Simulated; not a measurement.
**Charge state 0 of Mg_i (void) in SnO2 (P4_2/mnm)**

How does the lattice of SnO2 (P4_2/mnm) respond to Mg_i (void) at charge 0, and which states lie at the filling edge? The model is a cell of 72 host atoms with 1 Mg put in.

Method: plane-wave PAW DFT, r2SCAN; relaxation and single points of a defect supercell.

## 1. The starting structure

The cell holds 73 atoms: 24 Sn, 48 O and 1 Mg. Its edges and angles: a = 9.516 Å, b = 9.516 Å, c = 9.602 Å, α = 90.0°, β = 90.0°, γ = 90.0°. It derives from SnO2 (space group P4_2/mnm). Nearest the centre at fractional (0.000, 0.250, 0.750): Mg73 at 0.00 Å, O17 at 1.90 Å, O15 at 1.90 Å, O54 at 1.90 Å, O52 at 1.90 Å, Sn32 at 2.51 Å, Sn14 at 2.51 Å, Sn49 at 2.51 Å.

Structure file:

```xyz
73
Lattice="9.5155 0.0000 0.0000 0.0000 9.5155 0.0000 0.0000 0.0000 9.6020" Properties=species:S:1:pos:R:3 pbc="T T T"
Sn    2.3789    2.3789    1.6003
Sn    0.0000    0.0000    0.0000
O     0.9233    3.8345    1.6003
O     3.8345    0.9233    1.6003
O     1.4556    1.4556    0.0000
O     3.3022    3.3022    0.0000
Sn    2.3789    2.3789    4.8010
Sn    0.0000    0.0000    3.2007
O     0.9233    3.8345    4.8010
O     3.8345    0.9233    4.8010
O     1.4556    1.4556    3.2007
O     3.3022    3.3022    3.2007
Sn    2.3789    2.3789    8.0017
Sn    0.0000    0.0000    6.4014
O     0.9233    3.8345    8.0017
O     3.8345    0.9233    8.0017
O     1.4556    1.4556    6.4014
O     3.3022    3.3022    6.4014
Sn    2.3789    7.1366    1.6003
Sn    0.0000    4.7578    0.0000
O     0.9233    8.5922    1.6003
O     3.8345    5.6810    1.6003
O     1.4556    6.2134    0.0000
O     3.3022    8.0599    0.0000
Sn    2.3789    7.1366    4.8010
Sn    0.0000    4.7578    3.2007
O     0.9233    8.5922    4.8010
O     3.8345    5.6810    4.8010
O     1.4556    6.2134    3.2007
O     3.3022    8.0599    3.2007
Sn    2.3789    7.1366    8.0017
Sn    0.0000    4.7578    6.4014
O     0.9233    8.5922    8.0017
O     3.8345    5.6810    8.0017
O     1.4556    6.2134    6.4014
O     3.3022    8.0599    6.4014
Sn    7.1366    2.3789    1.6003
Sn    4.7578    0.0000    0.0000
O     5.6810    3.8345    1.6003
O     8.5922    0.9233    1.6003
O     6.2134    1.4556    0.0000
O     8.0599    3.3022    0.0000
Sn    7.1366    2.3789    4.8010
Sn    4.7578    0.0000    3.2007
O     5.6810    3.8345    4.8010
O     8.5922    0.9233    4.8010
O     6.2134    1.4556    3.2007
O     8.0599    3.3022    3.2007
Sn    7.1366    2.3789    8.0017
Sn    4.7578    0.0000    6.4014
O     5.6810    3.8345    8.0017
O     8.5922    0.9233    8.0017
O     6.2134    1.4556    6.4014
O     8.0599    3.3022    6.4014
Sn    7.1366    7.1366    1.6003
Sn    4.7578    4.7578    0.0000
O     5.6810    8.5922    1.6003
O     8.5922    5.6810    1.6003
O     6.2134    6.2134    0.0000
O     8.0599    8.0599    0.0000
Sn    7.1366    7.1366    4.8010
Sn    4.7578    4.7578    3.2007
O     5.6810    8.5922    4.8010
O     8.5922    5.6810    4.8010
O     6.2134    6.2134    3.2007
O     8.0599    8.0599    3.2007
Sn    7.1366    7.1366    8.0017
Sn    4.7578    4.7578    6.4014
O     5.6810    8.5922    8.0017
O     8.5922    5.6810    8.0017
O     6.2134    6.2134    6.4014
O     8.0599    8.0599    6.4014
Mg    0.0000    2.3789    7.2015
```

Screening for the image-charge correction: ε∞ = (4.60, 4.60, 4.91), ε0 = (13.48, 13.48, 10.42), from a response run on this crystal (DFPT, PBEsol) at that run's own cell.

The cell's shortest repeat is 9.5 Å.

## 2. Relaxation, r2SCAN

Random displacements of about 0.05 Å break the site symmetry at the start, so that the relaxation can reach a distorted minimum if there is one. Forces are taken at one point at (¼, ¼, ¼).

q0.relax/input.yaml reads:

```yaml
crystal:
  lattice:
    - [4.75775154, 0.0, 0.0]
    - [0.0, 4.75775154, 0.0]
    - [0.0, 0.0, 3.20068146]
  atoms:
    - { symbol: Sn, position: [0.5, 0.5, 0.5] }
    - { symbol: Sn, position: [0.0, 0.0, 0.0] }
    - { symbol: O, position: [0.19405723, 0.80594277, 0.5] }
    - { symbol: O, position: [0.80594277, 0.19405723, 0.5] }
    - { symbol: O, position: [0.30594277, 0.30594277, 0.0] }
    - { symbol: O, position: [0.69405723, 0.69405723, 0.0] }
  supercell: [2, 2, 3]
  defects: [{ interstitial: { symbol: Mg, position: [0.0, 0.25, 0.75] } }]
basis:
  ecutwfc: 500
  xc_grid: 2
hamiltonian:
  xc: r2scan
  pseudopotentials: { kind: paw, paw: { folder: soft_1 } }
kpoints:
  mp_grid: { grid: [1, 1, 1], shift: [0.25, 0.25, 0.25] }
scf:
  occupations: { method: fixed }
  max_iter: 60
output:
  forces: true
  charged_corrections: { epsilon: [4.6, 4.6, 4.91], static_epsilon: [13.48, 13.48, 10.42] }
relax:
  f_tol: 0.02
  max_steps: 80
  random_displacement: { amplitude: 0.05, seed: 1594 }
checkpoint:
  write: "../q0.relax.run"
  compress: false
  write_wavefunctions: true
  write_every: 100000
```

Launch:

```bash
> dft run input.yaml --threads 4 --pin off --max-ram 15073MiB --backend cpu --events-out ev --progress --plain --runs-dir out
```

Numbers of over 12 decimals in the logs are rounded to 6 here.

The log of the run:

```text
[... repeated set-up lines and file paths are left out, and long positions are rounded to six places ...]
Engine: dft, aarch64-unknown-linux-gnu
Pseudopotentials: kind: paw
Pseudopotential: Sn, paw, valence charge 14, recommended cutoff 500 eV (meta_gga), soft_1/Sn.paw
Pseudopotential: O, paw, valence charge 6, recommended cutoff 500 eV (meta_gga), soft_1/O.paw
Pseudopotential: Mg, paw, valence charge 10, recommended cutoff 500 eV (meta_gga), soft_1/Mg.paw
Functional definition: r2SCAN
  parameter k0 = 0.174
  parameter k1 = 0.065
  parameter a1 = 4.9479
  exchange = r2scan_x(k0 = k0, k1 = k1, a1 = a1)
  correlation = r2scan_c
Crystal: 73 atoms, lattice volume = 869.415 Å³
Basis set: ecut = 500 eV, 22119 PW (Γ), exchange–correlation on 144×144×144 points (8 copies of the dense FFT grid, shifted against one another)
Bands: 390, of which v1, the nominal top of the filled ones, is band 317 counted from 1 (316 counted from 0)
Symmetry: 1 space group operations
k-points: 1
Non-local potential: Sn, projectors of the file, l = 0: 2, l = 1: 2, l = 2: 2, l = 3: 1
Non-local potential: O, projectors of the file, l = 0: 2, l = 1: 2, l = 2: 1
Non-local potential: Mg, projectors of the file, l = 0: 3, l = 1: 2, l = 2: 1
PAW form: soft (Blöchl's): semilocal exchange-correlation on the pseudo side does not see the compensation charge
PAW frozen core: Sn, regenerated for the run's functional (the file was generated under x = pbe(κ = 0.804, μ = 0.219515), c = pbe(β = 0.066725))
PAW frozen core: O, regenerated for the run's functional (the file was generated under x = pbe(κ = 0.804, μ = 0.219515), c = pbe(β = 0.066725))
PAW frozen core: Mg, regenerated for the run's functional (the file was generated under x = pbe(κ = 0.804, μ = 0.219515), c = pbe(β = 0.066725))
PAW one-centre angular grid: Sn, 590 points (default); XC on 160 Gauss nodes
PAW one-centre angular grid: O, 302 points (default); XC on 160 Gauss nodes
PAW one-centre angular grid: Mg, 302 points (default); XC on 224 Gauss nodes
Initial density: superposition of atomic densities (chi_scale 0.1, normalization cell, long waves kept (reshape's long-wave potential 0.43 eV rms))
Initial wavefunctions: pseudopotential atomic-orbital guess
Functional: x = r2scan, c = r2scan; τ floored in thin density (d = 2e-4 eV/Å³)
SCF iter   1: F=—  HF=-174156.107258 eV  |F-HF|=—  |Δ(HF+E_count)|=         —  Δρ=8.25e-2  dr2=4.92e1  dr2_τ=6.22e0  ethr=3.10e-3  ⟨swp⟩=4.0  Hψ=1250  notcnv=0  defer=70
preconditioner: auto → Resta (q_TF=auto, 2.588 Å⁻¹)  ε∞=3.2  [insulator: Δε(μ)=1.326 eV  Ē_g=21.074 eV  n_scr=250 (ndim 8)  ℏωp=31.5 eV  f_vac=0.000  ε∞_Penn≈3.2]
SCF iter   2: F=—  HF=-174151.175845 eV  |F-HF|=—  |Δ(HF+E_count)|=    4.93e0  Δρ=4.03e-2  dr2=8.21e0  dr2_τ=7.41e-1  ethr=3.10e-3  ⟨swp⟩=2.0  Hψ=743  notcnv=0  defer=70
SCF iter   3: F=—  HF=-174152.615776 eV  |F-HF|=—  |Δ(HF+E_count)|=    1.44e0  Δρ=1.28e-2  dr2=1.18e0  dr2_τ=8.99e-2  ethr=1.29e-3  ⟨swp⟩=3.0  Hψ=641  notcnv=0  defer=70
SCF iter   4: F=—  HF=-174152.708253 eV  |F-HF|=—  |Δ(HF+E_count)|=   9.25e-2  Δρ=2.94e-3  dr2=3.96e-2  dr2_τ=6.51e-3  ethr=1.86e-4  ⟨swp⟩=3.0  Hψ=742  notcnv=0  defer=71
SCF iter   5: F=—  HF=-174152.722671 eV  |F-HF|=—  |Δ(HF+E_count)|=   1.44e-2  Δρ=8.22e-4  dr2=3.82e-3  dr2_τ=4.92e-4  ethr=6.25e-6  ⟨swp⟩=2.0  Hψ=495  notcnv=0  defer=71
SCF iter   6: F=—  HF=-174152.724885 eV  |F-HF|=—  |Δ(HF+E_count)|=   2.21e-3  Δρ=3.99e-4  dr2=9.77e-4  dr2_τ=1.22e-4  ethr=6.02e-7  ⟨swp⟩=2.0  Hψ=636  notcnv=0  defer=71
SCF iter   7: F=—  HF=-174152.724874 eV  |F-HF|=—  |Δ(HF+E_count)|=   1.07e-5  Δρ=5.93e-5  dr2=2.46e-5  dr2_τ=2.79e-6  ethr=1.54e-7  ⟨swp⟩=2.0  Hψ=634  notcnv=0  defer=71
SCF iter   8: F=-174152.724877 eV  HF=-174152.724879 eV  |F-HF|=2.81e-6  |Δ(HF+E_count)|=   4.86e-6  Δρ=2.92e-5  dr2=5.58e-6  dr2_τ=7.36e-7  ethr=1.58e-9  ⟨swp⟩=4.0  Hψ=1341  notcnv=0
SCF 1 converged in 8 iterations: F = -174152.724877 eV  dr2 = 5.58e-6
  greatest PAW one-centre occupation: 1.000 electrons in one spin orbital (limit 2), on the Mg atom at site 72 (counted from 0), in its partial waves of l = 0
relax step   1: F+E_penalty+E_count = -174152.72487652 eV  Δ(F+E_penalty+E_count) = +0.000e0 eV  max|allowed force component| = 6.377e0 eV/Å  Δτ_max = 0.0000 Å  (8 SCF iters, dr2 threshold 1.00e-5 eV, accepted)
[... the SCF cycles and remarks between the steps are left out from here to the last step ...]
relax step   2: F+E_penalty+E_count = -174156.40820423 eV  Δ(F+E_penalty+E_count) = -3.683e0 eV  max|allowed force component| = 1.053e0 eV/Å  Δτ_max = 0.1995 Å  (7 SCF iters, dr2 threshold 1.00e-4 eV, accepted)
relax step   3: F+E_penalty+E_count = -174156.80827423 eV  Δ(F+E_penalty+E_count) = -4.001e-1 eV  max|allowed force component| = 6.978e-1 eV/Å  Δτ_max = 0.2000 Å  (6 SCF iters, dr2 threshold 6.93e-5 eV, accepted)
relax step   4: F+E_penalty+E_count = -174156.99842204 eV  Δ(F+E_penalty+E_count) = -1.901e-1 eV  max|allowed force component| = 5.809e-1 eV/Å  Δτ_max = 0.1458 Å  (6 SCF iters, dr2 threshold 3.04e-5 eV, accepted)
relax step   5: F+E_penalty+E_count = -174157.13016831 eV  Δ(F+E_penalty+E_count) = -1.317e-1 eV  max|allowed force component| = 4.697e-1 eV/Å  Δτ_max = 0.2000 Å  (6 SCF iters, dr2 threshold 1.00e-4 eV, accepted)
relax step   6: F+E_penalty+E_count = -174157.19480714 eV  Δ(F+E_penalty+E_count) = -6.464e-2 eV  max|allowed force component| = 1.955e-2 eV/Å  Δτ_max = 0.1862 Å  (6 SCF iters, dr2 threshold 1.00e-4 eV, accepted)
iter 1 solved again at ethr=2.04e-9 eV; its pass at ethr=3.10e-3 eV (dr2=1.29e-5 eV) is discarded
SCF iter   1: F=—  HF=-174157.194814 eV  |F-HF|=—  |Δ(HF+E_count)|=         —  Δρ=4.43e-5  dr2=1.29e-5  dr2_τ=1.56e-6  ethr=2.04e-9  ⟨swp⟩=1.0  Hψ=978  notcnv=0  defer=70
SCF iter   2: F=—  HF=-174157.194813 eV  |F-HF|=—  |Δ(HF+E_count)|=   9.64e-7  Δρ=1.40e-5  dr2=1.39e-6  dr2_τ=3.44e-7  ethr=2.04e-9  ⟨swp⟩=2.0  Hψ=513  notcnv=0  defer=70
SCF iter   3: F=—  HF=-174157.194813 eV  |F-HF|=—  |Δ(HF+E_count)|=   5.03e-7  Δρ=8.19e-6  dr2=5.07e-7  dr2_τ=3.07e-8  ethr=2.18e-10  ⟨swp⟩=2.0  Hψ=638  notcnv=0  defer=70
SCF iter   4: F=-174157.194814 eV  HF=-174157.194814 eV  |F-HF|=4.31e-9  |Δ(HF+E_count)|=   3.64e-7  Δρ=3.26e-6  dr2=8.23e-8  dr2_τ=6.17e-9  ethr=1.58e-11  ⟨swp⟩=2.0  Hψ=1348  notcnv=0
SCF 7 converged in 4 iterations: F = -174157.194814 eV  dr2 = 8.23e-8
relax step   7: F+E_penalty+E_count = -174157.19481369 eV  Δ(F+E_penalty+E_count) = -6.548e-6 eV  max|allowed force component| = 1.928e-2 eV/Å  Δτ_max = 0.0000 Å  (4 SCF iters, accepted)
NSCF: frozen V_eff on 1 k-points
the band table was solved once a step of the walk had ended and its energy, with any forces and stress, was formed, with the checks that follow a solve (1681 applications of the Hamiltonian). They found nothing against the state; [...]
iter 1 solved again at ethr=1.29e-11 eV; its pass at ethr=3.10e-3 eV (dr2=8.17e-8 eV) is discarded
SCF iter   1: F=—  HF=-174157.194814 eV  |F-HF|=—  |Δ(HF+E_count)|=         —  Δρ=3.27e-6  dr2=8.24e-8  dr2_τ=6.19e-9  ethr=1.29e-11  ⟨swp⟩=1.0  Hψ=1084  notcnv=0
SCF iter   2: F=-174157.194814 eV  HF=-174157.194814 eV  |F-HF|=1.15e-8  |Δ(HF+E_count)|=   1.02e-8  Δρ=1.58e-6  dr2=2.25e-8  dr2_τ=1.94e-9  ethr=1.29e-11  ⟨swp⟩=4.0  Hψ=1106  notcnv=0
SCF 8 converged in 2 iterations: F = -174157.194814 eV  dr2 = 2.25e-8
NSCF: frozen V_eff on 1 k-points
the band table was solved once a step of the walk had ended and its energy, with any forces and stress, was formed, with the checks that follow a solve (1235 applications of the Hamiltonian). They found nothing against the state; [...]
SCF converged after 2 iterations
Free energy (F): -174157.194814 eV
Harris-Foulkes:  -174157.194814 eV  (|F-HF|=1.15e-8)
Internal energy: -174157.194814 eV  (E = F + TS)
E sigma→0 (E₀):  -174157.194814 eV
Fermi energy:    11.916548 eV
--- Per-component energies (eV) ---
  E_band       = -2091.675076
  E_kinetic    = 12354.961459
  E_local      = -39510.905031  (includes V_loc(G=0)·N_el)
  E_nonlocal   = 6172.023029
  E_hartree    = 17909.289852
  E_xc         = -6195.599120
  E_vxc        = -6969.311603  (∫ρ·V_xc dr)
  E_paw        = -113817.932236  (= ΣΔE_a)
  E_vpaw       = -10393.943644  (= ΣTr[D̂ρ^β])
  E_aug_tail   = 0.015032  (compensation charges beyond the density's cutoff)
  E_vtau       = 436.906227  (kinetic-family band-sum trace: ∫τ·v_τ [+ j·A + Jᵃ·Aᵃ] dr)
  E_ewald      = -51085.136124
  E_core_change = 16.088327  (= ΣΔE_core)
  E_smearing   = -0.000000  (= −TS)
  E_closure    = 0.000000  (closes the sum)
  Σ components = -174157.194814   (vs F -174157.194814, Δ=0.00e0)
--- Forces (eV/Å), atoms counted from 1 ---
  atom   1  Sn    -0.00498274    -0.00152697    -0.00018070
  atom   2  Sn     0.00350141    -0.00196297     0.00380298
  [... 10 atoms left out ...]
  atom  13  Sn    -0.00469234    -0.00922088    -0.00649041
  atom  14  Sn     0.00215312    -0.00187145     0.00010553
  atom  15  O      0.00008294    -0.01137308    -0.00101830
  [... 1 atom left out ...]
  atom  17  O      0.01700885    -0.00778523    -0.00684747
  [... 14 atoms left out ...]
  atom  32  Sn    -0.00490109     0.00164101     0.00018744
  [... 9 atoms left out ...]
  atom  42  O     -0.00646415    -0.00029220     0.00827021
  [... 6 atoms left out ...]
  atom  49  Sn     0.00560575     0.00833814    -0.00171818
  [... 2 atoms left out ...]
  atom  52  O     -0.00007162     0.00998529     0.00383113
  [... 1 atom left out ...]
  atom  54  O     -0.01926417     0.01445658     0.00050041
  [... 18 atoms left out ...]
  atom  73  Mg    -0.00026617    -0.00454782    -0.01740401
  max |Σ_I F_I| component: 1.82e-3 eV/Å
--- Band table (eV) ---
  k-point 0: bands = ["-66.4728", "-31.6632", "-31.5776", "-31.5742", [... 382 left out ...] "21.0641", "21.1299", "21.1958", "21.3332"]
--- Relaxed structure (7 steps of the walk, 7 accepted, 0 SCFs on fresh bases) ---
  F+E_penalty+E_count = -174157.19481369 eV   max|allowed force component| = 1.928e-2 eV/Å
  atoms:
    - { symbol: Sn, position: [0.249918, 0.249137, 0.167652] }
    - { symbol: Sn, position: [-0.000870, 0.005607, 0.000550] }
    [... 10 atoms left out ...]
    - { symbol: Sn, position: [0.260453, 0.252060, 0.837062] }
    - { symbol: Sn, position: [0.008852, -0.030030, 0.667698] }
    - { symbol: O, position: [0.084335, 0.391228, 0.818609] }
    [... 1 atom left out ...]
    - { symbol: O, position: [0.165766, 0.139657, 0.667498] }
    [... 14 atoms left out ...]
    - { symbol: Sn, position: [-0.009633, 0.531217, 0.667632] }
    [... 9 atoms left out ...]
    - { symbol: O, position: [0.844157, 0.347273, -0.001272] }
    [... 6 atoms left out ...]
    - { symbol: Sn, position: [0.738848, 0.249137, 0.837039] }
    [... 2 atoms left out ...]
    - { symbol: O, position: [0.914927, 0.109920, 0.818589] }
    [... 1 atom left out ...]
    - { symbol: O, position: [0.833467, 0.361443, 0.668245] }
    [... 18 atoms left out ...]
    - { symbol: Mg, position: [-0.000357, 0.250614, 0.668572] }
```

It took 4 min on 4 threads of Arm Neoverse V1, shared host; peak memory 2.7 GiB; 15 min of CPU time.

Step by step:

| step | energy less that of the first step (eV) | largest force component (eV/Å) |
| --- | --- | --- |
| 1 | 0.0000 | 6.3767 |
| 2 | -3.6833 | 1.0531 |
| 3 | -4.0834 | 0.6978 |
| 4 | -4.2735 | 0.5809 |
| 5 | -4.4053 | 0.4697 |
| 6 | -4.4699 | 0.0196 |
| 7 | -4.4699 | 0.0193 |

The atoms that moved most (Å, from the sites as typed, ahead of the random displacement, the mean shift of all atoms taken out):

| atom | dx | dy | dz | length |
| --- | --- | --- | --- | --- |
| Mg73 | 0.000 | 0.000 | -0.781 | 0.781 |
| Sn32 | -0.088 | 0.292 | 0.010 | 0.305 |
| Sn14 | 0.088 | -0.291 | 0.011 | 0.304 |
| O9 | -0.120 | -0.118 | 0.164 | 0.235 |
| O46 | 0.119 | 0.118 | 0.164 | 0.235 |
| O52 | 0.117 | 0.117 | -0.140 | 0.217 |
| O15 | -0.117 | -0.117 | -0.140 | 0.217 |
| O17 | 0.125 | -0.132 | 0.009 | 0.182 |

The largest force component ends at 0.0193 eV/Å, within the tolerance of 0.02 eV/Å. The energy fell by 4.47 eV, counted from the randomly displaced start.

Neighbours of Mg73 at the end:

| atom | distance (Å) |
| --- | --- |
| O54 | 1.901 |
| O17 | 1.901 |
| O15 | 2.125 |
| O52 | 2.125 |
| O9 | 2.133 |
| O46 | 2.134 |
| Sn32 | 2.672 |
| Sn14 | 2.672 |

[end of part 1 of 2]

[Logs are printed without paths, hosts, clocks, repeated set-up lines and the standing remarks that a program may print on its own settings, such as how far it seeks lower states.]

[Hosts, paths, dates, database ids (printed as entryN), source tags and the programs' standing remarks are cut or masked in the printed files.]

[A defect's name tells the site on which it was built; relaxed atoms can leave that site.]

[For some hosts the program warned that the k-mesh of the response run may be too coarse for force constants and the static dielectric constant; such warnings are not shown here.]
